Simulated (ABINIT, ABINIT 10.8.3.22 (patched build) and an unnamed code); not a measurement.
# Ca2Pb (Fm-3m): Bethe-Salpeter spectra with ABINIT

Wanted: excitons and ε₂ of Ca2Pb (Fm-3m), with cost.

Main program and level: ABINIT 10.8.3.22 (patched build) and the unnamed code; LDA and many-body steps on it, plane waves.

Most raw output is cut from this account.

## Step 1: Set-up

Symmetry: Fm-3m, No. 225, cubic system. Conventional cell: a = 7.603 Å, b = 7.603 Å, c = 7.603 Å, α = 90.00°, β = 90.00°, γ = 90.00°. Nearest to Ca lie 4 Pb at 3.29 Å. Nearest to Pb lie 8 Ca at 3.29 Å. Farther neighbours are not listed.

The cell and positions are those that the Materials Project relaxed with its own functionals (PBE, PBE+U or r2SCAN), kept fixed. Spin-orbit coupling is left out unless a step names it.

## Step 2: Empty states on the mesh, 2×2×2 mesh, 76 bands

This step: ABINIT 10.8.3.22 (patched build); DFT, LDA, plane waves, norm-conserving pseudopotentials.

The sums over transitions need many empty states on a uniform mesh; this step solves for them.

Contents of run.abi:

```
acell 3*1.0 Angstrom
rprim 
  0.000000000000 3.801573480000 3.801573480000
  3.801573480000 0.000000000000 3.801573480000
  3.801573480000 3.801573480000 0.000000000000
ntypat 2
znucl 20 82
natom 3
typat 1 1 2
xred 
  0.750000000000 0.750000000000 0.750000000000
  0.250000000000 0.250000000000 0.250000000000
  0.000000000000 0.000000000000 0.000000000000
pp_dirpath "pseudos"
pseudos "Ca.upf, Pb.upf"
ecut 30
ngkpt 2 2 2
nshiftk 1
shiftk 0 0 0
kptopt 1
chksymbreak 0
iscf -2
irdden 1
istwfk *1
nband 76
nbdbuf 6
tolwfr 1e-09
nstep 60
prtvol 0
indata_prefix "in"
outdata_prefix "out"
tmpdata_prefix "tmp"
```

Started as:

```
$ abinit run.abi > log
```

On 1 MPI rank of Arm Neoverse V1, shared host.

This step gave:

| Property | Result |
| --- | --- |
| gap | 0.6721 eV |
| k of the valence top | 0.5, 0, 0 |
| k of the conduction bottom | 0.5, 0.5, 0 |
| least direct gap | 0.7222 eV |
| k points computed | 3 |
| lowest point of the top converged band, above the valence top | 28.24 eV |

On this mesh the gap is 0.672 eV.

The density comes from a self-consistent run that is not shown.

## Step 3: Screening, 2×2×2 mesh, 70 bands, screening to 98 eV

The RPA dielectric matrix is built and inverted for each q.

This step: RPA screening on LDA, plane waves, norm-conserving pseudopotentials.

run.abi: that of step 2 with these lines changed.

```diff
@@ -21,10 +21,11 @@
 chksymbreak 0
-iscf -2
-irdden 1
 istwfk *1
-nband 76
-nbdbuf 6
-tolwfr 1e-09
-nstep 60
-prtvol 0
+occopt 1
+irdwfk 1
+optdriver 3
+nband 70
+ecuteps 3.6
+inclvkb 2
+awtr 1
+symchi 1
 indata_prefix "in"
```

Started as:

```
$ abinit run.abi > log
```

Numbers from this step:

```
ε∞ with local fields, on this mesh, along the program's q direction : 56.81
the same without local fields                                       : 74.33
plasma frequency                                                    : 20.66 eV
plane waves in the screening matrix                                 : 259
```

Local fields lower ε∞ by 24 %. On a Γ-centred mesh this coarse the value itself is usually too large, while a short band sum pulls it down.

## Step 4: Self-energy, 2×2×2 mesh, 70 bands, screening to 98 eV

The self-energy is evaluated for the states that the input lists, and the levels follow from it, in one-shot runs by the linearised quasiparticle equation.

This step: G0W0 on LDA, plane waves, norm-conserving pseudopotentials.

run.abi: that of step 3 with these lines changed.

```diff
@@ -24,8 +24,19 @@
 irdwfk 1
-optdriver 3
+optdriver 4
 nband 70
+gwcalctyp 0
+ecutsigx 30
+symsigma 1
+nkptgw 3
+kptgw 
+  0.5000000000 0.0000000000 0.0000000000
+  0.5000000000 0.5000000000 0.0000000000
+  0.0000000000 0.0000000000 0.0000000000
+bdgw 
+  16 20
+  16 19
+  15 20
 ecuteps 3.6
-inclvkb 2
-awtr 1
-symchi 1
+irdscr 1
+ppmodel 1
 indata_prefix "in"
```

Started as:

```
$ abinit run.abi > log
```

This step gave:

```
G0W0 gap on the points computed              : 1.174 eV
starting gap on the mesh                     : 0.6721 eV
k of the valence top                         : 0.5, 0, 0
k of the conduction bottom                   : 0.5, 0.5, 0
least direct G0W0 gap on the computed points : 1.46 eV
```

The gap on the mesh goes from 0.67 eV to 1.17 eV, a correction of +0.50 eV.

The gap opens by 0.502 eV; the next steps shift the empty bands rigidly by 0.502 eV. The least direct G0W0 gap is 1.460 eV, so this shift leaves the direct transitions −0.24 eV off.

## Step 5: Excitons

Light makes an electron and a hole together. The Bethe-Salpeter equation adds their screened attraction and their exchange, in a window of bands around the gap.

This step: Bethe-Salpeter equation on LDA with a scissors shift, plane waves, norm-conserving pseudopotentials.

run.abi: that of step 4 with these lines changed.

```diff
@@ -24,19 +24,17 @@
 irdwfk 1
-optdriver 4
-nband 70
-gwcalctyp 0
-ecutsigx 30
-symsigma 1
-nkptgw 3
-kptgw 
-  0.5000000000 0.0000000000 0.0000000000
-  0.5000000000 0.5000000000 0.0000000000
-  0.0000000000 0.0000000000 0.0000000000
-bdgw 
-  16 20
-  16 19
-  15 20
+optdriver 99
+bs_calctype 1
+mbpt_sciss 0.502 eV
+bs_loband 15
+nband 31
+bs_exchange_term 1
+bs_coulomb_term 11
+bs_coupling 0
+bs_algorithm 1
+bs_freq_mesh 0 7 0.05 eV
+zcut 0.15 eV
 ecuteps 3.6
+ecutwfn 15
+inclvkb 2
 irdscr 1
-ppmodel 1
 indata_prefix "in"
```

Started as:

```
$ abinit run.abi > log
```

Numbers from this step:

```
direct gap of the transition levels                            : 1.224 eV
transitions in the window                                      : 336
first strong exciton (over a fiftieth of the strongest listed) : 1.202 eV
lowest state                                                   : 1.181 eV
binding of the lowest state below the direct gap               : 0.04273 eV
Coulomb term of one mesh cell                                  : 0.07515 eV
```

The binding is 0.57 times the screened Coulomb term of one mesh cell (0.08 eV), so it is not shown settled.

The lowest state lies at 1.181 eV, 0.043 eV under the direct gap.

Lines within 3 meV are set at the lowest of them, and the highest group, which the list may cut short, is left out. Exciton lines, with heights relative to the strongest:

| position (eV) | lines merged | oscillator strength, relative |
| --- | --- | --- |
| 1.181 | 1 | 0.0 |
| 1.202 | 2 | 1.9 |
| 1.250 | 2 | 55 |
| 1.260 | 1 | 34 |
| 1.584 | 3 | 100 |
| 1.962 | 1 | 0.0 |
| 1.979 | 2 | 2.0 |
| 2.035 | 1 | 20 |
| 2.042 | 2 | 31 |

The ε₂ has structure finer than the step of the table below, so its rows give means over 0.2 eV, whole bins alone (the curve runs from 0 to 6.95 eV). Peaks (eV: height): BSE 1.25: 94.4, 1.60: 104, 2.05: 58.9, 2.55: 47.5; no electron-hole interaction 1.25: 78.5, 1.60: 89.6, 2.05: 65.6, 2.60: 74.4; Kohn-Sham, no shift 0.75: 77.3, 1.10: 89.0, 1.55: 65.0, 2.10: 74.0.

Mean over the three Cartesian directions of q; broadening 0.15 eV; transition window only. Limits: finite bands, cutoff and mesh; exchange with frozen shells missing; no spin-orbit coupling; coarse k mesh; exciton not shown settled in the k mesh. The ε₂ by photon energy; means over each step:

```
photon energy (eV)   BSE  no electron-hole interaction  Kohn-Sham, no shift
               0.2  1.31                          1.21                 5.01
               0.4  2.97                          2.76                 15.1
               0.6  5.65                          5.27                 48.2
               0.8  11.3                          10.7                 68.2
               1.0  28.4                          28.0                 71.5
               1.2  77.6                          69.0                 68.0
               1.4  82.7                          62.5                 52.5
               1.6  94.0                          81.1                 54.6
               1.8  52.2                          52.6                 34.4
               2.0  54.6                          60.4                 59.6
               2.2  36.4                          40.8                 54.3
               2.4  33.3                          42.0                 23.1
               2.6  40.9                          67.5                 14.3
               2.8  20.6                          36.5                 9.67
               3.0  11.8                          16.7                 5.92
               3.2  13.7                          12.8                 6.82
               3.4  9.81                          7.30                 12.2
               3.6  6.79                          5.88                 9.64
               3.8  11.5                          9.55                 9.31
               4.0  14.1                          11.8                 7.00
               4.2  9.16                          9.42                 5.28
               4.4  7.92                          8.17                 4.49
               4.6  7.27                          6.33                 6.71
               4.8  6.69                          4.59                 5.11
               5.0  8.14                          5.56                 4.68
               5.2  6.15                          6.49                 6.29
               5.4  4.23                          4.53                 5.33
               5.6  5.41                          5.25                 2.38
               5.8  6.05                          6.79                 1.80
               6.0  3.58                          3.50                 2.44
               6.2  2.46                          1.99                 4.06
               6.4  2.32                          1.91                 2.38
               6.6  4.22                          3.52                 1.93
               6.8  4.07                          3.37                 2.40
```

## Step 6: Triplet (no exchange term)

run.abi: that of step 5 with these lines changed.

```diff
@@ -28,4 +28,4 @@
 bs_loband 15
-nband 31
-bs_exchange_term 1
+nband 25
+bs_exchange_term 0
 bs_coulomb_term 11
@@ -33,3 +33,3 @@
 bs_algorithm 1
-bs_freq_mesh 0 7 0.05 eV
+bs_freq_mesh 0 5 0.05 eV
 zcut 0.15 eV
```

Started as:

```
$ abinit run.abi > log
```

The lowest triplet lies at 1.124 eV; without spin-orbit coupling triplets are dark, so no spectrum is read.

## Step 7: Beyond Tamm-Dancoff

run.abi: that of step 6 with these lines changed.

```diff
@@ -29,5 +29,5 @@
 nband 25
-bs_exchange_term 0
+bs_exchange_term 1
 bs_coulomb_term 11
-bs_coupling 0
+bs_coupling 1
 bs_algorithm 1
```

Started as:

```
$ abinit run.abi > log
```

Numbers from this step:

| Property | Result |
| --- | --- |
| direct gap of the transition levels | 1.224 eV |
| transitions in the window | 192 |
| lowest state | 1.18 eV |
| binding of the lowest state below the direct gap | 0.04407 eV |
| Coulomb term of one mesh cell | 0.07515 eV |

The binding is 0.59 times the screened Coulomb term of one mesh cell (0.08 eV), so it is not shown settled.

The lowest state lies at 1.180 eV, 0.044 eV under the direct gap.

## Step 8: RPA with local fields (no direct term)

run.abi: that of step 7 with these lines changed.

```diff
@@ -28,8 +28,8 @@
 bs_loband 15
-nband 25
+nband 31
 bs_exchange_term 1
-bs_coulomb_term 11
-bs_coupling 1
-bs_algorithm 1
-bs_freq_mesh 0 5 0.05 eV
+bs_coulomb_term 0
+bs_coupling 0
+bs_algorithm 2
+bs_freq_mesh 0 7 0.05 eV
 zcut 0.15 eV
@@ -39,2 +39,4 @@
 irdscr 1
+bs_haydock_niter 300
+bs_haydock_tol -0.02 0
 indata_prefix "in"
```

Started as:

```
$ abinit run.abi > log
```

This step gave:

* direct gap of the transition levels: 1.224 eV
* transitions in the window: 336

## Step 9: Dielectric constant by perturbation theory

This step: unnamed code; DFT, LDA, linear response to an electric field, plane waves, PAW.

ε∞ sets how strongly the crystal screens. Perturbation theory gives it with local fields and without a sum over empty bands.

Contents of input.yaml:

```yaml
crystal:
  lattice:
    - [0.0, 3.80157348, 3.80157348]
    - [3.80157348, 0.0, 3.80157348]
    - [3.80157348, 3.80157348, 0.0]
  atoms:
    - { symbol: Ca, position: [0.75, 0.75, 0.75] }
    - { symbol: Ca, position: [0.25, 0.25, 0.25] }
    - { symbol: Pb, position: [0.0, 0.0, 0.0] }
kpoints:
  mp_grid: { grid: [6, 6, 6] }
hamiltonian:
  xc: lda
scf:
  occupations: { method: fixed }
dielectric: {}
```

Started as:

```
$ dft run input.yaml --threads 1 --pin off --max-ram 1382MiB --backend cpu --events-out ev --progress --plain --runs-dir out
```

Run time: 66 s. Hardware: 1 thread; peak memory 0.59 GiB.

The field response gives a mean ε∞ of 13.21, which the model screening below takes as its input.

## Step 10: Model screening

This step: ABINIT 10.8.3.22 (patched build); Bethe-Salpeter equation on LDA with a scissors shift, plane waves, norm-conserving pseudopotentials.

run.abi: that of step 8 with these lines changed.

```diff
@@ -30,3 +30,3 @@
 bs_exchange_term 1
-bs_coulomb_term 0
+bs_coulomb_term 21
 bs_coupling 0
@@ -38,3 +38,4 @@
 inclvkb 2
-irdscr 1
+mdf_epsinf 13.21
+irdden 1
 bs_haydock_niter 300
```

Started as:

```
$ abinit run.abi > log
```

This step gave:

```yaml
direct_gap_of_the_transition_levels: 1.224 eV
transitions_in_the_window: 336
coulomb_term_of_one_mesh_cell: 0.3232 eV
```

## Step 11: Empty states on the mesh, 4×4×4 mesh, 32 bands

This step: DFT, LDA, plane waves, norm-conserving pseudopotentials.

Contents of run.abi:

```
acell 3*1.0 Angstrom
rprim 
  0.000000000000 3.801573480000 3.801573480000
  3.801573480000 0.000000000000 3.801573480000
  3.801573480000 3.801573480000 0.000000000000
ntypat 2
znucl 20 82
natom 3
typat 1 1 2
xred 
  0.750000000000 0.750000000000 0.750000000000
  0.250000000000 0.250000000000 0.250000000000
  0.000000000000 0.000000000000 0.000000000000
pp_dirpath "pseudos"
pseudos "Ca.upf, Pb.upf"
ecut 30
ngkpt 4 4 4
nshiftk 1
shiftk 0.11 0.21 0.31
kptopt 3
chksymbreak 0
iscf -2
irdden 1
istwfk *1
nband 32
nbdbuf 4
tolwfr 1e-09
nstep 60
prtvol 0
indata_prefix "in"
outdata_prefix "out"
tmpdata_prefix "tmp"
```

Started as:

```
$ abinit run.abi > log
```

Numbers from this step:

```
gap                                                           : 0.7401 eV
k of the valence top                                          : -0.4725, 0.0525, 0.0775
k of the conduction bottom                                    : 0.0275, -0.4475, -0.4225
least direct gap                                              : 0.8038 eV
k points computed                                             : 64
lowest point of the top converged band, above the valence top : 5.222 eV
```

On this mesh the gap is 0.740 eV.

## Step 12: Denser, shifted k mesh (4×4×4)

This step: Bethe-Salpeter equation on LDA with a scissors shift, plane waves, norm-conserving pseudopotentials.

run.abi: that of step 11 with these lines changed.

```diff
@@ -21,10 +21,23 @@
 chksymbreak 0
-iscf -2
+istwfk *1
+occopt 1
+irdwfk 1
+optdriver 99
+bs_calctype 1
+mbpt_sciss 0.502 eV
+bs_loband 15
+nband 28
+bs_exchange_term 1
+bs_coulomb_term 21
+bs_coupling 0
+bs_algorithm 2
+bs_freq_mesh 0 7 0.05 eV
+zcut 0.15 eV
+ecuteps 3
+ecutwfn 15
+inclvkb 2
+mdf_epsinf 13.21
 irdden 1
-istwfk *1
-nband 32
-nbdbuf 4
-tolwfr 1e-09
-nstep 60
-prtvol 0
+bs_haydock_niter 300
+bs_haydock_tol -0.02 0
 indata_prefix "in"
```

Started as:

```
$ abinit run.abi > log
```

This step gave:

* direct gap of the transition levels: 1.306 eV
* transitions in the window: 2112
* Coulomb term of one mesh cell: 0.1616 eV

Mean over the three Cartesian directions of q; broadening 0.15 eV; transition window only. Limits: finite bands, cutoff and mesh; exchange with frozen shells missing; no spin-orbit coupling; exciton not shown settled in the k mesh. Table of ε₂ by photon energy; read off at these points:

```
photon energy (eV)    BSE  no electron-hole interaction  Kohn-Sham, no shift
              0.00      0                             0                    0
              0.20  0.182                         0.147                0.408
              0.40  0.403                         0.317                 1.01
              0.60  0.730                         0.547                 2.42
              0.80   1.36                         0.920                 6.36
              1.00   3.17                          1.71                 7.22
              1.20   6.98                          4.20                 12.4
              1.40   7.88                          7.02                 15.4
              1.60   13.0                          9.50                 14.9
              1.75   14.8                          13.5                 12.2
              1.80   14.4                          14.5                 11.4
              1.90   13.9                          15.4                 10.6
              2.00   12.7                          15.2                 12.5
              2.20   9.41                          13.4                 20.2
              2.25   9.26                          12.3                 21.0
              2.40   12.1                          10.7                 19.8
              2.60   18.6                          16.4                 17.3
              2.75   17.6                          21.0                 13.1
              2.80   17.3                          21.0                 12.0
              3.00   13.8                          19.2                 9.60
              3.20   10.1                          14.5                 8.24
              3.40   9.09                          10.5                 8.54
              3.60   8.65                          8.83                 10.2
              3.80   9.40                          8.27                 10.1
              4.00   11.0                           9.3                 7.46
              4.15   11.2                          10.4                 6.47
              4.20   10.9                          10.4                 6.32
              4.40   8.68                          9.09                 5.57
              4.60   7.82                          6.70                 5.38
              4.80   7.20                          5.91                 4.84
              5.00   6.90                          5.48                 3.96
              5.20   6.12                          5.26                 4.15
              5.40   5.41                          4.40                 4.32
              5.60   5.59                          3.85                 2.72
              5.80   4.38                          4.52                 1.93
              6.00   2.93                          3.49                 1.21
              6.20   1.91                          2.37                0.874
              6.40   1.20                          1.50                0.711
              6.60  0.876                          1.03                0.556
              6.80  0.687                         0.779                0.486
```

(Continued in part 2 of 2.)

[Paths, hosts, dates, memory and timing lines, banners, echoed tables and standing remarks are left out of the program output.]

[Logs are printed without paths, hosts, clocks, repeated set-up lines and the standing remarks that a program may print on its own settings, such as how far it seeks lower states.]

[Runs of the session that timed out or met a known fault of the program may be left out.]

[Hosts, paths, dates, database ids (printed as entryN), source tags and the programs' standing remarks are cut or masked in the printed files.]

[G0W0 gaps are taken among the corrected bands and points alone; a level outside them can change the order at an edge.]

[Where the unnamed code stands beside ABINIT at settings called matched, ABINIT's density can come from a denser mesh and the files from another edition; pairs whose starting gaps differed by over 0.03 eV were left out, so agreement reads better than it is.]
